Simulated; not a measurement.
# C_i (6-fold void) in SiC (P6_3mc), charge −2, part 2 of 2

Wanted: the geometry of C_i (6-fold void) at charge −2 in SiC (P6_3mc), and the states that it brings. We take a cell of 108 host atoms with 1 C put in.

Plane-wave PAW DFT, r2SCAN; relaxation and single points of a defect supercell at fixed charge in a uniform background.

So far: The structure; Geometry, r2SCAN.

## 2. Geometry, r2SCAN (continued)

Level of this step: plane-wave PAW DFT, r2SCAN; relaxation of all atoms of a defect supercell at fixed charge in a uniform background; PAW set soft_1.

Relaxation path:

```
step  energy less that of the first step (eV)  largest force component (eV/Å)
   1                                   0.0000                          2.5002
   2                                  -3.9312                          1.7128
   3                                  -5.7227                          1.1601
   4                                  -6.3432                          2.8566
   5                                  -6.8624                          1.9681
   6                                  -7.5625                          1.6665
   7                                  -8.1482                          1.0801
   8                                  -8.4117                          0.7724
   9                                  -8.6036                          1.0258
  10                                  -8.7969                          1.0747
  11                                  -8.8245                          1.0255
  12                                  -8.9169                          0.1820
  13                                  -8.9117                          0.5014
  14                                  -8.9245                          0.0769
  15                                  -8.9253                          0.0297
  16                                  -8.9251                          0.0323
  17                                  -8.9257                          0.0063
```

Relaxation steps 13, 16 were tried and not accepted.

The atoms that moved most (Å, from the sites as typed, ahead of the random displacement, the mean shift of all atoms taken out):

```
atom      dx      dy      dz  length
C109  -0.473  -1.474  -0.255   1.569
  C8   0.092  -0.037  -0.579   0.588
 Si5  -0.046   0.043   0.387   0.392
 C83  -0.089   0.064   0.227   0.252
 Si2   0.053   0.023  -0.136   0.148
Si98   0.020  -0.033  -0.136   0.141
Si75  -0.043   0.042   0.125   0.138
 C10   0.053   0.038  -0.117   0.134
```

The largest force component ends at 0.0063 eV/Å, within the tolerance of 0.02 eV/Å. The energy fell by 8.93 eV, counted from the randomly displaced start.

Neighbours of C109 at the end:

```
atom  distance (Å)
  C8         1.433
 Si5         1.666
Si74         1.799
 C83         2.449
 Si2         2.598
Si98         2.612
 C20         2.754
 C80         2.765
Si17         2.816
```

Among the bonds that opened: C8–Si5 1.89 to 2.86 Å.

Among the atoms that came to bonding distance: C8–C109 1.43 Å (from 2.01); Si74–C109 1.80 Å (from 2.37).

## 3. Single point

The relaxed structure is kept and the sampling changed to a 2×2×2 shifted mesh. This run also reports how far each state near the gap is spread.

The sampling is now a 2×2×2 shifted mesh.

Input file qm2.point/input.yaml:

```yaml
crystal:
  checkpoint: "../qm2.relax.run"
  host: checkpoint
total_charge: -2
basis:
  ecutwfc: 500
  xc_grid: 2
hamiltonian:
  xc: r2scan
  pseudopotentials: { kind: paw, paw: { folder: soft_1 } }
kpoints:
  mp_grid: { grid: [2, 2, 2], shift: [0.5, 0.5, 0.5] }
scf:
  occupations: { method: fermi_dirac, width: 0.01 }
  max_iter: 80
output:
  forces: true
  eigenvalues: true
  charged_corrections:
    epsilon: [7.09, 7.09, 7.35]
    static_epsilon: [10.43, 10.43, 10.95]
    defect_position: [0.111111, 0.222222, 0.437048]
  eigenstates: { localisation: true }
  populations: true
checkpoint:
  read: "../qm2.relax.run"
  write: "../qm2.point.run"
  compress: false
  write_wavefunctions: false
  write_every: 100000
```

Started as:

```
> dft run input.yaml --threads 4 --pin off --max-ram 15073MiB --backend cpu --events-out ev --progress --plain --runs-dir out
```

Numbers of over 12 decimals in the logs are rounded to 6 here.

Log:

```text
[...]
crystal.checkpoint: the structure is that of <dir>, a `relax` run, at its step 17: its result, under r2scan at a charge of -2 e; 109 atoms read, 0 with a starting moment; crystal.structure_sha256 for this input is
[...]
Crystal: 109 atoms, lattice volume = 1116.095 Å³
Basis set: ecut = 500 eV, 28399 PW (Γ), exchange–correlation on 144×144×240 points (8 copies of the dense FFT grid, shifted against one another)
Bands: 328, of which v1, the nominal top of the filled ones, is band 219 counted from 1 (218 counted from 0)
Symmetry: 1 space group operations
[...]
k-points: 4 of 8 (time reversal used)
[...]
Stability of the state it starts from, as read at its close in the unpolarized treatment: not read negative (Ritz values of 1 − χ₀K, real part plus size of imaginary part, from 0.95 to 1.4, by its mixing steps under no symmetry)
[...]
SCF iter   7: F=-48353.370077 eV  HF=-48353.370077 eV  |F-HF|=1.73e-9  |Δ(HF+E_count)|=   7.66e-8  Δρ=1.57e-6  dr2=2.76e-8  dr2_τ=2.73e-9  ethr=2.28e-11  ⟨swp⟩=10.5  Hψ=6602  notcnv=0
SCF 1 converged in 7 iterations: F = -48353.370077 eV  dr2 = 2.76e-8
[...]
SCF converged after 7 iterations
Free energy (F): -48353.370077 eV
[...]
Internal energy: -48353.370077 eV  (E = F + TS)
E sigma→0 (E₀):  -48353.370077 eV
Fermi energy:    11.879455 eV
[...]
--- Forces (eV/Å), atoms counted from 1 ---
  atom   1  Si     0.02635379    -0.00872608     0.03305443
  atom   2  Si    -0.10143222    -0.02873798     0.00144124
  [... 2 atoms left out ...]
  atom   5  Si    -0.02999328     0.00574623    -0.17141960
  [... 2 atoms left out ...]
  atom   8  C      0.17431493    -0.10282361    -0.01556773
  [... 5 atoms left out ...]
  atom  14  Si    -0.08232566    -0.00469829     0.02267913
  [... 2 atoms left out ...]
  atom  17  Si     0.06937939    -0.04334023     0.00242880
  [... 2 atoms left out ...]
  atom  20  C      0.11278327     0.00450121    -0.03364900
  [... 2 atoms left out ...]
  atom  23  C     -0.02227225     0.03014500    -0.00572346
  [... 29 atoms left out ...]
  atom  53  Si     0.05769506    -0.03387488     0.01389584
  [... 2 atoms left out ...]
  atom  56  C      0.09801541    -0.03699570     0.00974914
  [... 17 atoms left out ...]
  atom  74  Si    -0.05613816     0.03046861     0.06384088
  [... 34 atoms left out ...]
  atom 109  C     -0.03103610     0.01436772     0.08052951
  max |Σ_I F_I| component: 4.41e-2 eV/Å
[...]
F Makov-Payne    = n/a  (the rows are of the electrons' constant alone; dft place-levels tells what screens the charge)
[...]
--- Band table (eV) ---
[...]
[... further k-points left out ...]
--- Löwdin populations: 109 sites ---
  site symbol       q [e]
     0     Si      2.9421
     1     Si      2.9148
  [... 2 atoms left out ...]
     4     Si      2.9770
  [... 2 atoms left out ...]
     7      C      4.7769
  [... 5 atoms left out ...]
    13     Si      2.9456
  [... 2 atoms left out ...]
    16     Si      2.9476
  [... 2 atoms left out ...]
    19      C      4.9792
  [... 2 atoms left out ...]
    22      C      4.9742
  [... 29 atoms left out ...]
    52     Si      2.9641
  [... 2 atoms left out ...]
    55      C      4.9803
  [... 17 atoms left out ...]
    73     Si      2.8731
  [... 34 atoms left out ...]
   108      C      4.7898
  spilling = 0.010769 (of n_electrons = 438.000000)
```

Elapsed: 3.1 min, on 4 threads of Arm Neoverse V2, shared host; peak memory 8.1 GiB.

Under r2SCAN at a 2×2×2 shifted mesh the largest force component on this structure is 0.17 eV/Å, so it isn't at rest in these settings.

From eigenstates.tsv, first k-point; energies on the run's zero. The participation number counts the atoms that a state is spread over, of 109; bands count from 0.

```
spin  band  energy (eV)  occupation  participation  largest share on  share
both   213        8.958        2.00           73.8               C34   0.02
both   214        8.990        2.00           65.7               C59   0.03
both   215        9.156        2.00           75.2               C82   0.03
both   216        9.642        2.00           12.6                C8   0.16
both   217       11.268        2.00            9.1              C109   0.23
both   218       11.561        2.00            8.0              C109   0.33
both   219       12.288        0.00           87.2               Si5   0.02
both   220       12.400        0.00           73.0              C109   0.03
both   221       12.548        0.00           84.0             Si102   0.02
both   222       12.680        0.00           68.9              C109   0.06
both   223       12.964        0.00           96.5              C109   0.02
```

Under r2SCAN at the first k-point of a 2×2×2 shifted mesh, the highest filled state is spread over 8 of 109 atoms, and the lowest empty one, 0.73 eV above it, is spread over 87 of 109 atoms.

Valence electrons by atom (Löwdin), nearest atoms first, with the excess over far atoms of the same element, which can also hold differences between inequivalent host sites (the log counts sites from 0):

```
atom  distance from the centre (Å)  electrons  excess
C109                          1.57      4.790  -0.201
Si17                          1.98      2.948  -0.003
Si53                          1.98      2.964   0.013
 C56                          2.01      4.980  -0.010
 C20                          2.08      4.979  -0.012
 Si5                          2.19      2.977   0.026
Si74                          2.37      2.873  -0.078
Si14                          2.37      2.946  -0.005
```

From the caveats of place-levels on the r2SCAN run of this state at a 2×2×2 shifted mesh, each cut to its opening words:

- charge −2: it parts from the run that its charge is read beside by 2 carriers, of which the mean alone is read, by its potential at epsilon [7.09, 7.09, 7.35], taken for [...]
- charge −2: a band-filling correction moves a carrier to the host's band edge, which changes its energy by -0.195 eV
- charge −2: its alignment with the host at atomic sites is doubtful: the mean over the far sites moves by -0.0636 eV from their farther parts to their nearer, more than [...]
- charge −2: the far atoms show a dipole or second moment of the defect's charge, for which the correction takes or leaves out 0.186 eV: further moments aren't read, and [...]

## 4. Outcome

```json
{"charge": "−2", "total moment": "none, the run has no spin polarisation", "energy gained in the first finished relaxation of this state as set up": "8.93 eV, from the start as set up", "largest displacement from the places given at the start": "1.57 Å", "neighbours of C109": "C 1.43, Si 1.67, Si 1.80, C 2.45, Si 2.60, Si 2.61 Å", "highest filled state at the first k-point": "spread over 8 of 109 atoms", "lowest empty state at the first k-point": "0.73 eV above it, spread over 87 of 109 atoms"}
```

In words: At charge −2 the cell relaxes by 8.93 eV from its start (a figure that depends in part on that start) in its first finished relaxation; after the last one (r2SCAN) atoms stand up to 1.57 Å from the places given at the start; at the first k-point the highest filled state is spread over 8 of 109 atoms and the lowest empty one lies 0.73 eV above it. place-levels (r2SCAN) holds charge −2 at 0 μB (lowest) and 2 μB (0.26 eV over the lowest), and puts (−1/−2) at 2.59 eV (with band filling) (no change of the lowest state) and (−2/−3) at 2.37 eV (with band filling) (no change of the lowest state) above the valence top, with a gap of 2.37 eV. The energy fell by 8.926 eV from the randomly displaced start; against the sites as typed, C109 ends farthest off, by 1.57 Å, once the mean shift is taken out. C109 ends 1.57 Å from where it was put, so the defect's name tells the start alone. Against a neutral run at the same places, place-levels reads the difference in charge as narrow (1.27 Å where it is widest against the cell, wide from 1.39 Å); the carrier so read can be that of either run. Under r2SCAN at a 2×2×2 shifted mesh, the place-levels run that reads this state adds a band-filling term of -0.19 eV, which it does where it finds carriers beyond a band edge of the host. Keep in mind: r2SCAN makes the gap too small and tends to spread out bound carriers; force components of up to 0.17 eV/Å remain in a run at the final settings.

[Logs are printed without paths, hosts, clocks, repeated set-up lines and the standing remarks that a program may print on its own settings, such as how far it seeks lower states.]

[Hosts, paths, dates, database ids (printed as entryN), source tags and the programs' standing remarks are cut or masked in the printed files.]

[A defect's name tells the site on which it was built; relaxed atoms can leave that site.]

[For some hosts the program warned that the k-mesh of the response run may be too coarse for force constants and the static dielectric constant; such warnings are not shown here.]
